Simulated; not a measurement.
**Preparing CdP2 (Pna2_1) as a host crystal**

Aim: the runs on the perfect crystal CdP2 (Pna2_1) that a defect calculation needs first.

Main program and level: unnamed code; plane-wave PAW DFT, LDA; relaxation of the host's cell and atoms; PAW set soft_1, in the first sound run; inputs show where later runs differ.

### 1. Starting point

Symmetry: Pna2_1, No. 33, orthorhombic system. Conventional cell: a = 9.941 Å, b = 5.430 Å, c = 5.198 Å, α = 90.00°, β = 90.00°, γ = 90.00°. Cd has 4 P at 2.55 to 2.62 Å nearest. Nearest to P lie 2 P at 2.17 to 2.20 Å and 2 Cd at 2.59 to 2.62 Å. Nearest to P lie 2 P at 2.17 to 2.20 Å and 2 Cd at 2.55 to 2.60 Å. Farther neighbours are not listed.

### 2. Host cell relaxation

Lattice and positions are set free, within the symmetry that the program keeps.

Input file cell/input.yaml:

```yaml
crystal:
  lattice:
    - [9.9412829, 0.0, 0.0]
    - [0.0, 5.4303842, 0.0]
    - [0.0, 0.0, 5.197511]
  atoms:
    - { symbol: Cd, position: [0.3470813, 0.39992846, 0.24773788] }
    - { symbol: Cd, position: [0.6529187, 0.60007154, 0.74773788] }
    - { symbol: Cd, position: [0.8470813, 0.10007154, 0.24773788] }
    - { symbol: Cd, position: [0.1529187, 0.89992846, 0.74773788] }
    - { symbol: P, position: [0.50647071, 0.22549387, 0.59812108] }
    - { symbol: P, position: [0.49352929, 0.77450613, 0.09812108] }
    - { symbol: P, position: [0.00647071, 0.27450613, 0.59812108] }
    - { symbol: P, position: [0.99352929, 0.72549387, 0.09812108] }
    - { symbol: P, position: [0.11917268, 0.55935128, 0.40144204] }
    - { symbol: P, position: [0.88082732, 0.44064872, 0.90144204] }
    - { symbol: P, position: [0.61917268, 0.94064872, 0.40144204] }
    - { symbol: P, position: [0.38082732, 0.05935128, 0.90144204] }
basis:
  ecutwfc: 420
  xc_grid: 2
hamiltonian:
  xc: lda
  pseudopotentials: { kind: paw, paw: { folder: soft_1 }, xc_functional: pbe }
kpoints:
  mp_grid: { grid: [3, 5, 6] }
scf:
  occupations: { method: fixed }
  max_iter: 100
relax:
  f_tol: 0.005
  max_steps: 60
  cell: {}
output:
  forces: true
  stress: true
checkpoint:
  write: "../cell.run"
  compress: false
  write_wavefunctions: false
  write_every: 100000
```

The run is started by

```
$ dft run input.yaml --threads 8 --pin off --max-ram 15073MiB --backend cpu --events-out ev --progress --plain --runs-dir out
```

Numbers of over 12 decimals in the logs are rounded to 6 here.

What it wrote:

```text
[... repeated set-up lines and file paths are left out, and long positions are rounded to six places ...]
Engine: dft, aarch64-unknown-linux-gnu
Pseudopotentials: kind: paw
Pseudopotential: Cd, paw, valence charge 20, recommended cutoff 420 eV (normal), soft_1/Cd.paw
Pseudopotential: P, paw, valence charge 5, recommended cutoff 420 eV (normal), soft_1/P.paw
Functional definition: SPW92
  exchange = slater_x
  correlation = pw_c
Crystal: 12 atoms, lattice volume = 280.588 Å³
Basis set: ecut = 420 eV, 5483 PW (Γ), exchange–correlation on 144×80×72 points (8 copies of the dense FFT grid, shifted against one another)
Bands: 72, of which v1, the nominal top of the filled ones, is band 60 counted from 1 (59 counted from 0)
Symmetry: 4 space group operations
Space group: Pna21 (ITA 33), of the structure as read, at distance tolerance 6.5e-5 Å
k-points: 24 of 90 (time reversal used)
Non-local potential: Cd, projectors of the file, l = 0: 3, l = 1: 2, l = 2: 2, l = 3: 1
Non-local potential: P, projectors of the file, l = 0: 2, l = 1: 2, l = 2: 1
PAW form: soft (Blöchl's): semilocal exchange-correlation on the pseudo side does not see the compensation charge
PAW frozen core: Cd, regenerated for the run's functional, and the local potential with it (the file was generated under x = pbe(κ = 0.804, μ = 0.219515), c = pbe(β = 0.066725))
PAW frozen core: P, regenerated for the run's functional, and the local potential with it (the file was generated under x = pbe(κ = 0.804, μ = 0.219515), c = pbe(β = 0.066725))
PAW one-centre angular grid: Cd, 590 points (default); XC on 64 Gauss nodes
PAW one-centre angular grid: P, 110 points (default); XC on 64 Gauss nodes
Initial density: superposition of atomic densities (chi_scale 0.1, normalization cell, long waves kept (reshape's long-wave potential 0.01 eV rms))
Initial wavefunctions: pseudopotential atomic-orbital guess
Functional: x = slater, c = lda
SCF iter   1: F=—  HF=-38281.405165 eV  |F-HF|=—  |Δ(HF+E_count)|=         —  Δρ=3.10e-2  dr2=2.23e0  ethr=3.10e-3  ⟨swp⟩=6.5  Hψ=6664  notcnv=0  defer=234
preconditioner: auto → Resta (q_TF=auto, 2.368 Å⁻¹)  ε∞=5.4  [insulator: Δε(μ)=1.587 eV  Ē_g=9.868 eV  n_scr=56 (ndim 8)  ℏωp=20.8 eV  f_vac=0.032  ε∞_Penn≈5.4]
SCF iter   2: F=—  HF=-38280.913177 eV  |F-HF|=—  |Δ(HF+E_count)|=   4.92e-1  Δρ=1.77e-2  dr2=7.45e-1  ethr=1.86e-3  ⟨swp⟩=2.0  Hψ=2085  notcnv=0  defer=237
SCF iter   3: F=—  HF=-38280.686164 eV  |F-HF|=—  |Δ(HF+E_count)|=   2.27e-1  Δρ=1.78e-3  dr2=1.34e-2  ethr=6.21e-4  ⟨swp⟩=2.9  Hψ=2119  notcnv=0  defer=240
SCF iter   4: F=—  HF=-38280.685483 eV  |F-HF|=—  |Δ(HF+E_count)|=   6.81e-4  Δρ=1.13e-3  dr2=3.71e-3  ethr=1.11e-5  ⟨swp⟩=3.0  Hψ=3130  notcnv=0  defer=240
SCF iter   5: F=—  HF=-38280.684948 eV  |F-HF|=—  |Δ(HF+E_count)|=   5.36e-4  Δρ=3.76e-4  dr2=5.96e-4  ethr=3.09e-6  ⟨swp⟩=2.0  Hψ=3014  notcnv=0  defer=240
SCF iter   6: F=—  HF=-38280.685024 eV  |F-HF|=—  |Δ(HF+E_count)|=   7.69e-5  Δρ=7.68e-5  dr2=2.32e-5  ethr=4.96e-7  ⟨swp⟩=2.0  Hψ=2461  notcnv=0  defer=239
SCF iter   7: F=—  HF=-38280.685099 eV  |F-HF|=—  |Δ(HF+E_count)|=   7.48e-5  Δρ=2.21e-5  dr2=2.12e-6  ethr=1.93e-8  ⟨swp⟩=2.1  Hψ=2509  notcnv=0  defer=237
SCF iter   8: F=—  HF=-38280.685100 eV  |F-HF|=—  |Δ(HF+E_count)|=   5.88e-7  Δρ=5.51e-6  dr2=1.66e-7  ethr=1.77e-9  ⟨swp⟩=2.0  Hψ=2596  notcnv=0  defer=237
SCF iter   9: F=-38280.685100 eV  HF=-38280.685100 eV  |F-HF|=2.08e-9  |Δ(HF+E_count)|=   2.91e-8  Δρ=1.53e-6  dr2=9.41e-9  ethr=8.33e-11  ⟨swp⟩=6.0  Hψ=6116  notcnv=0
SCF 1 converged in 9 iterations: F = -38280.685100 eV  dr2 = 9.41e-9
  greatest PAW one-centre occupation: 1.001 electrons in one spin orbital (limit 2), on the Cd atom at site 3 (counted from 0), in its partial waves of l = 0
relax step   1: F+E_penalty+E_count = -38280.68509979 eV  Δ(F+E_penalty+E_count) = +0.000e0 eV  max|allowed force component| = 2.946e-1 eV/Å  Δτ_max = 0.0000 Å  P = -3.048 GPa  Ω = 280.588 Å³  (9 SCF iters, dr2 threshold 1.00e-7 eV, accepted)
[... the SCF cycles and remarks between the steps are left out from here to the last step ...]
relax step   2: F+E_penalty+E_count = -38280.86982967 eV  Δ(F+E_penalty+E_count) = -1.847e-1 eV  max|allowed force component| = 1.139e-1 eV/Å  Δτ_max = 0.0386 Å  P = +0.565 GPa  Ω = 263.250 Å³  energy of the carried Pulay correction = +1.961e-3 eV  (6 SCF iters, dr2 threshold 1.20e-6 eV, accepted)
relax step   3: F+E_penalty+E_count = -38280.87696222 eV  Δ(F+E_penalty+E_count) = -7.133e-3 eV  max|allowed force component| = 1.305e-2 eV/Å  Δτ_max = 0.0136 Å  P = -0.080 GPa  Ω = 265.968 Å³  energy of the carried Pulay correction = +1.645e-3 eV  (5 SCF iters, dr2 threshold 1.11e-6 eV, accepted)
relax step   4: F+E_penalty+E_count = -38280.87715931 eV  Δ(F+E_penalty+E_count) = -1.971e-4 eV  max|allowed force component| = 2.373e-3 eV/Å  Δτ_max = 0.0011 Å  P = -0.009 GPa  Ω = 265.704 Å³  energy of the carried Pulay correction = +1.675e-3 eV  (5 SCF iters, dr2 threshold 3.67e-8 eV, accepted)
Basis set: ecut = 420 eV, 5233 PW (Γ), exchange–correlation on 144×72×72 points (8 copies of the dense FFT grid, shifted against one another)
Initial wavefunctions: pseudopotential atomic-orbital guess (no wavefunctions were taken with the density)
iter 1 solved again at ethr=2.35e-7 eV; its pass at ethr=3.10e-3 eV (dr2=2.82e-4 eV) is discarded
SCF iter   1: F=—  HF=-38280.875662 eV  |F-HF|=—  |Δ(HF+E_count)|=         —  Δρ=4.71e-5  dr2=9.55e-7  ethr=2.35e-7  ⟨swp⟩=4.6  Hψ=11680  notcnv=0  defer=240
SCF iter   2: F=—  HF=-38280.875764 eV  |F-HF|=—  |Δ(HF+E_count)|=   1.02e-4  Δρ=2.25e-5  dr2=3.15e-7  ethr=7.96e-10  ⟨swp⟩=3.1  Hψ=3803  notcnv=0  defer=240
SCF iter   3: F=—  HF=-38280.875764 eV  |F-HF|=—  |Δ(HF+E_count)|=   7.47e-8  Δρ=8.22e-6  dr2=3.03e-8  ethr=2.63e-10  ⟨swp⟩=2.2  Hψ=2385  notcnv=0  defer=240
SCF iter   4: F=—  HF=-38280.875764 eV  |F-HF|=—  |Δ(HF+E_count)|=   1.01e-8  Δρ=3.54e-7  dr2=2.26e-10  ethr=2.52e-11  ⟨swp⟩=2.3  Hψ=3028  notcnv=0  defer=240
SCF iter   5: F=-38280.875764 eV  HF=-38280.875764 eV  |F-HF|=0.00e0  |Δ(HF+E_count)|=  2.69e-10  Δρ=7.82e-8  dr2=1.34e-11  ethr=1.00e-12  ⟨swp⟩=6.4  Hψ=6747  notcnv=0
SCF 5 converged in 5 iterations: F = -38280.875764 eV  dr2 = 1.34e-11
relax step   5: F+E_penalty+E_count = -38280.87576391 eV  Δ(F+E_penalty+E_count) = +1.395e-3 eV  max|allowed force component| = 2.388e-3 eV/Å  Δτ_max = 0.0000 Å  P = -0.014 GPa  Ω = 265.704 Å³  stress off target by 2.73e-2 GPa  SCF on the basis re-selected at this cell (its energy is not comparable with the rows above)  (5 SCF iters)
basis re-selected at this cell: Δ(F+E_penalty+E_count) = +1.395e-3 eV, ΔP = -0.005 GPa vs the last step (what re-selecting the basis moved, of the pressure what is left beyond the Pulay correction that the steps carried, after the strain that the cell walked [...]
SCF converged after 5 iterations
Free energy (F): -38280.875764 eV
Harris-Foulkes:  -38280.875764 eV  (|F-HF|=0.00e0)
Internal energy: -38280.875764 eV  (E = F + TS)
E sigma→0 (E₀):  -38280.875764 eV
Fermi energy:    7.585939 eV
--- Per-component energies (eV) ---
  E_band       = -1998.028589
  E_kinetic    = 2320.104602
  E_local      = -16944.398195  (includes V_loc(G=0)·N_el)
  E_nonlocal   = 770.717331
  E_hartree    = 7711.225088
  E_xc         = -1205.227778
  E_vxc        = -1281.243516  (∫ρ·V_xc dr)
  E_paw        = -20078.074028  (= ΣΔE_a)
  E_vpaw       = -2285.659779  (= ΣTr[D̂ρ^β])
  E_aug_tail   = 0.001150  (compensation charges beyond the density's cutoff)
  E_ewald      = -10859.229024
  E_core_change = 4.005091  (= ΣΔE_core)
  E_smearing   = -0.000000  (= −TS)
  E_closure    = 0.000000  (closes the sum)
  Σ components = -38280.875764   (vs F -38280.875764, Δ=0.00e0)
--- Forces (eV/Å), atoms counted from 1 ---
  atom   1  Cd    -0.00104911     0.00207801    -0.00132327
  atom   2  Cd     0.00104911    -0.00207801    -0.00132327
  atom   3  Cd    -0.00104911    -0.00207801    -0.00132327
  atom   4  Cd     0.00104911     0.00207801    -0.00132327
  atom   5  P     -0.00100977    -0.00160085     0.00049964
  atom   6  P      0.00100977     0.00160085     0.00049964
  atom   7  P     -0.00100977     0.00160085     0.00049964
  atom   8  P      0.00100977    -0.00160085     0.00049964
  atom   9  P      0.00185557     0.00238808     0.00082363
  atom  10  P     -0.00185557    -0.00238808     0.00082363
  atom  11  P      0.00185557    -0.00238808     0.00082363
  atom  12  P     -0.00185557     0.00238808     0.00082363
  max |Σ_I F_I| component: 9.00e-9 eV/Å
--- Stress (GPa, compression-positive) ---
       -0.008542       0.000000      -0.000000
        0.000000      -0.027263       0.000000
       -0.000000       0.000000      -0.006945
  P = ⅓ Tr σ = -0.0142 GPa (-0.142 kbar)
--- Relaxed structure (4 steps of the walk, 4 accepted, 1 SCFs on fresh bases) ---
  F+E_penalty+E_count = -38280.87576391 eV   max|allowed force component| = 2.388e-3 eV/Å   (the final SCF, on the basis selected at the relaxed cell)
  cell:  # Å, volume = 265.7043 Å³
    - [9.760038, 0.0, 0.0]
    - [0.0, 5.330066, 0.0]
    - [0.0, 0.0, 5.107572]
  atoms:
    - { symbol: Cd, position: [0.347613, 0.399710, 0.247275] }
    - { symbol: Cd, position: [0.652387, 0.600290, 0.747275] }
    - { symbol: Cd, position: [0.847613, 0.100290, 0.247275] }
    - { symbol: Cd, position: [0.152387, 0.899710, 0.747275] }
    - { symbol: P, position: [0.506176, 0.230472, 0.596818] }
    - { symbol: P, position: [0.493824, 0.769528, 0.096818] }
    - { symbol: P, position: [0.006176, 0.269528, 0.596818] }
    - { symbol: P, position: [0.993824, 0.730472, 0.096818] }
    - { symbol: P, position: [0.122119, 0.561399, 0.403207] }
    - { symbol: P, position: [0.877881, 0.438601, 0.903207] }
    - { symbol: P, position: [0.622119, 0.938601, 0.403207] }
    - { symbol: P, position: [0.377881, 0.061399, 0.903207] }
```

Elapsed: 22 s, on 8 threads of Arm Neoverse V2, shared host; peak memory 1.1 GiB.

Relaxation path:

```csv
step,energy less that of the first step (eV),largest force component (eV/Å),pressure (GPa),volume (Å³)
1,0.0000,0.2946,-3.05,280.59
2,-0.1847,0.1139,0.56,263.25
3,-0.1919,0.0130,-0.08,265.97
4,-0.1921,0.0024,-0.01,265.70
5*,-0.1907,0.0024,-0.01,265.70
```

Relaxation steps marked * repeat the geometry before them on a plane-wave basis chosen anew for their cell, so energy and pressure can jump there.

Forces are held to the 4 operations that the run works with; a distortion that breaks them can't arise in this run.

| conventional cell, symmetrised | before | after | change |
| --- | --- | --- | --- |
| a (Å) | 9.941 | 9.760 | -1.8 % |
| b (Å) | 5.430 | 5.330 | -1.8 % |
| c (Å) | 5.198 | 5.108 | -1.7 % |
| volume (Å³/atom) | 23.38 | 22.14 | -5.3 % |

The atoms that moved most (Å, as changes of fractional coordinates times the final cell):

| atom | dx | dy | dz | length |
| --- | --- | --- | --- | --- |
| P10 | -0.029 | -0.011 | 0.009 | 0.032 |
| P9 | 0.029 | 0.011 | 0.009 | 0.032 |
| P11 | 0.029 | -0.011 | 0.009 | 0.032 |
| P12 | -0.029 | 0.011 | 0.009 | 0.032 |
| P6 | 0.003 | -0.027 | -0.007 | 0.028 |
| P5 | -0.003 | 0.027 | -0.007 | 0.028 |
| P7 | -0.003 | -0.027 | -0.007 | 0.028 |
| P8 | 0.003 | 0.027 | -0.007 | 0.028 |

This step gave:

* pressure: -0.01425 GPa

The relaxation ends with a largest force component of 0.0024 eV/Å and a pressure of -0.01 GPa.

### 3. Primitive cell on a dense mesh

A dense mesh gives the host's converged energy, against which the supercell's sampling is tested.

This step: plane-wave PAW DFT, LDA; single point of the host's primitive cell on a dense mesh; PAW set soft_1.

Input file dense/input.yaml:

```yaml
crystal:
  lattice:
    - [9.7600382025, 0.0, 0.0]
    - [0.0, 5.3300656379, 0.0]
    - [0.0, 0.0, 5.1075718808]
  atoms:
    - { symbol: Cd, position: [0.3476130722, 0.3997095796, 0.2472753607] }
    - { symbol: Cd, position: [0.6523869278, 0.6002904204, 0.7472753607] }
    - { symbol: Cd, position: [0.8476130722, 0.1002904204, 0.2472753607] }
    - { symbol: Cd, position: [0.1523869278, 0.8997095796, 0.7472753607] }
    - { symbol: P, position: [0.5061762477, 0.2304724882, 0.5968181733] }
    - { symbol: P, position: [0.4938237523, 0.7695275118, 0.0968181733] }
    - { symbol: P, position: [0.0061762477, 0.2695275118, 0.5968181733] }
    - { symbol: P, position: [0.9938237523, 0.7304724882, 0.0968181733] }
    - { symbol: P, position: [0.1221187392, 0.5613985412, 0.403207466] }
    - { symbol: P, position: [0.8778812608, 0.4386014588, 0.903207466] }
    - { symbol: P, position: [0.6221187392, 0.9386014588, 0.403207466] }
    - { symbol: P, position: [0.3778812608, 0.0613985412, 0.903207466] }
basis:
  ecutwfc: 420
  xc_grid: 2
hamiltonian:
  xc: lda
  pseudopotentials: { kind: paw, paw: { folder: soft_1 }, xc_functional: pbe }
kpoints:
  mp_grid: { grid: [3, 5, 6] }
scf:
  occupations: { method: fermi_dirac, width: 0.01 }
  max_iter: 80
```

What it wrote:

```text
[...]
Crystal: 12 atoms, lattice volume = 265.704 Å³
Basis set: ecut = 420 eV, 5233 PW (Γ), exchange–correlation on 144×72×72 points (8 copies of the dense FFT grid, shifted against one another)
Bands: 72, of which v1, the nominal top of the filled ones, is band 60 counted from 1 (59 counted from 0)
Symmetry: 4 space group operations
[...]
k-points: 24 of 90 (time reversal used)
[...]
SCF iter   1: F=—  HF=-38281.662410 eV  |F-HF|=—  |Δ(HF+E_count)|=         —  Δρ=3.29e-2  dr2=2.39e0  ethr=3.10e-3  ⟨swp⟩=8.7  Hψ=8256  notcnv=0  defer=5
[...]
SCF iter   3: F=—  HF=-38280.874116 eV  |F-HF|=—  |Δ(HF+E_count)|=   2.49e-1  Δρ=1.86e-3  dr2=1.19e-2  ethr=6.77e-4  ⟨swp⟩=3.0  Hψ=2306  notcnv=0  defer=48
automatic band count: iteration 3 solves 69 bands in place of 72: the levels show a gap, and the empty bands left out lie too high to hold charge; the band table lists the bands solved (type scf.n_extra_bands for more)
SCF iter   4: F=—  HF=-38280.875677 eV  |F-HF|=—  |Δ(HF+E_count)|=   1.56e-3  Δρ=5.26e-4  dr2=1.79e-3  ethr=9.89e-6  ⟨swp⟩=3.0  Hψ=3072  notcnv=0  defer=48
[...]
SCF iter   8: F=-38280.875764 eV  HF=-38280.875764 eV  |F-HF|=2.18e-8  |Δ(HF+E_count)|=   1.40e-7  Δρ=7.22e-6  dr2=2.42e-7  ethr=2.21e-10  ⟨swp⟩=2.0  Hψ=5025  notcnv=0
SCF 1 converged in 8 iterations: F = -38280.875764 eV  dr2 = 2.42e-7
[...]
SCF converged after 8 iterations
Free energy (F): -38280.875764 eV
[...]
Internal energy: -38280.875764 eV  (E = F + TS)
E sigma→0 (E₀):  -38280.875764 eV
Fermi energy:    8.303666 eV
[...]
```

It took 4.8 s on 8 threads; peak memory 1.1 GiB; 36 s of CPU time.

Reading the cycles: dr2 is the Hartree energy of the density residual (eV), the measure of convergence; HF is the Harris–Foulkes estimate of the energy, which meets the free energy F at convergence.

### 4. Self-consistent run

This step: plane-wave PAW DFT, LDA; single point of the defect-free supercell, a test of its k-points; PAW set soft_1.

System of this step: CdP2 (Pna2_1). Symmetry: Pna2_1, No. 33, orthorhombic system. Conventional cell: a = 9.760 Å, b = 5.330 Å, c = 5.108 Å, α = 90.00°, β = 90.00°, γ = 90.00°. Nearest to Cd lie 4 P at 2.49 to 2.55 Å. P has 2 P at 2.16 to 2.20 Å and 2 Cd at 2.53 to 2.55 Å nearest. P has 2 P at 2.16 to 2.20 Å and 2 Cd at 2.49 to 2.54 Å nearest. Farther neighbours are not listed.

Input file pristine.sampling/input.yaml:

```yaml
crystal:
  lattice:
    - [0.0, 5.3300656379, 5.1075718808]
    - [9.7600382025, 0.0, 5.1075718808]
    - [9.7600382025, 5.3300656379, 0.0]
  atoms:
    - { symbol: Cd, position: [0.1496859341, 0.0975894266, 0.2500236456] }
    - { symbol: Cd, position: [0.6496859341, 0.5975894266, 0.7500236456] }
    - { symbol: Cd, position: [0.3475894266, 0.3996859341, 0.2527009937] }
    - { symbol: Cd, position: [0.8475894266, 0.8996859341, 0.7527009937] }
    - { symbol: Cd, position: [0.2499763544, 0.9972990063, 0.8503140659] }
    - { symbol: Cd, position: [0.7499763544, 0.4972990063, 0.3503140659] }
    - { symbol: Cd, position: [0.2472990063, 0.4999763544, 0.6524105734] }
    - { symbol: Cd, position: [0.7472990063, -2.36456e-05, 0.1524105734] }
    - { symbol: P, position: [0.1605572069, 0.4362609664, 0.0699152813] }
    - { symbol: P, position: [0.6605572069, 0.9362609664, 0.5699152813] }
    - { symbol: P, position: [0.1862609664, 0.9105572069, 0.5832665454] }
    - { symbol: P, position: [0.6862609664, 0.4105572069, 0.0832665454] }
    - { symbol: P, position: [0.4300847187, 0.1667334546, 0.8394427931] }
    - { symbol: P, position: [0.9300847187, 0.6667334546, 0.3394427931] }
    - { symbol: P, position: [0.4167334546, 0.6800847187, 0.3137390336] }
    - { symbol: P, position: [0.9167334546, 0.1800847187, 0.8137390336] }
    - { symbol: P, position: [0.421243634, 0.981963832, 0.1401549072] }
    - { symbol: P, position: [0.921243634, 0.481963832, 0.6401549072] }
    - { symbol: P, position: [0.231963832, 0.671243634, 0.2066376268] }
    - { symbol: P, position: [0.731963832, 0.171243634, 0.7066376268] }
    - { symbol: P, position: [0.3598450928, 0.0433623732, 0.578756366] }
    - { symbol: P, position: [0.8598450928, 0.5433623732, 0.078756366] }
    - { symbol: P, position: [0.2933623732, 0.6098450928, 0.768036168] }
    - { symbol: P, position: [0.7933623732, 0.1098450928, 0.268036168] }
basis:
  ecutwfc: 420
  xc_grid: 2
hamiltonian:
  xc: lda
  pseudopotentials: { kind: paw, paw: { folder: soft_1 }, xc_functional: pbe }
kpoints:
  mp_grid: { grid: [1, 1, 1], shift: [0.25, 0.25, 0.25] }
scf:
  occupations: { method: fermi_dirac, width: 0.01 }
  max_iter: 80
```

What it wrote:

```text
[...]
Crystal: 24 atoms, lattice volume = 531.409 Å³
Basis set: ecut = 420 eV, 10433 PW (Γ), exchange–correlation on 100×150×150 points (8 copies of the dense FFT grid, shifted against one another)
Bands: 144, of which v1, the nominal top of the filled ones, is band 120 counted from 1 (119 counted from 0)
Symmetry: 2 space group operations
k-points: 1
[...]
SCF iter   1: F=—  HF=-76561.360508 eV  |F-HF|=—  |Δ(HF+E_count)|=         —  Δρ=3.41e-2  dr2=5.22e0  ethr=3.10e-3  ⟨swp⟩=9.0  Hψ=684  notcnv=0
[...]
SCF iter   9: F=-76559.643433 eV  HF=-76559.643433 eV  |F-HF|=2.84e-8  |Δ(HF+E_count)|=   1.36e-7  Δρ=2.72e-6  dr2=6.81e-8  ethr=2.21e-10  ⟨swp⟩=3.0  Hψ=289  notcnv=0
SCF 1 converged in 9 iterations: F = -76559.643433 eV  dr2 = 6.81e-8
[...]
SCF converged after 9 iterations
Free energy (F): -76559.643433 eV
[...]
Internal energy: -76559.643433 eV  (E = F + TS)
E sigma→0 (E₀):  -76559.643433 eV
Fermi energy:    8.322106 eV
[...]
```

The job ended after 1.6 s (8 threads; peak memory 0.73 GiB; 10 s of CPU time).

Numbers from this step:

```yaml
energy_over_dense_mesh: 0.08784 eV/atom
```

[end of part 1 of 2]

[Logs are printed without paths, hosts, clocks, repeated set-up lines and the standing remarks that a program may print on its own settings, such as how far it seeks lower states.]

[Hosts, paths, dates, database ids (printed as entryN), source tags and the programs' standing remarks are cut or masked in the printed files.]

[Runs of the host that timed out are not shown.]

[For some hosts the program warned that the k-mesh of the response run may be too coarse for force constants and the static dielectric constant; such warnings are not always shown.]

[The program warned that the k-mesh of a response run behind this text may be too coarse: force constants, and the static dielectric constant and all else formed from them, are not shown converged.]
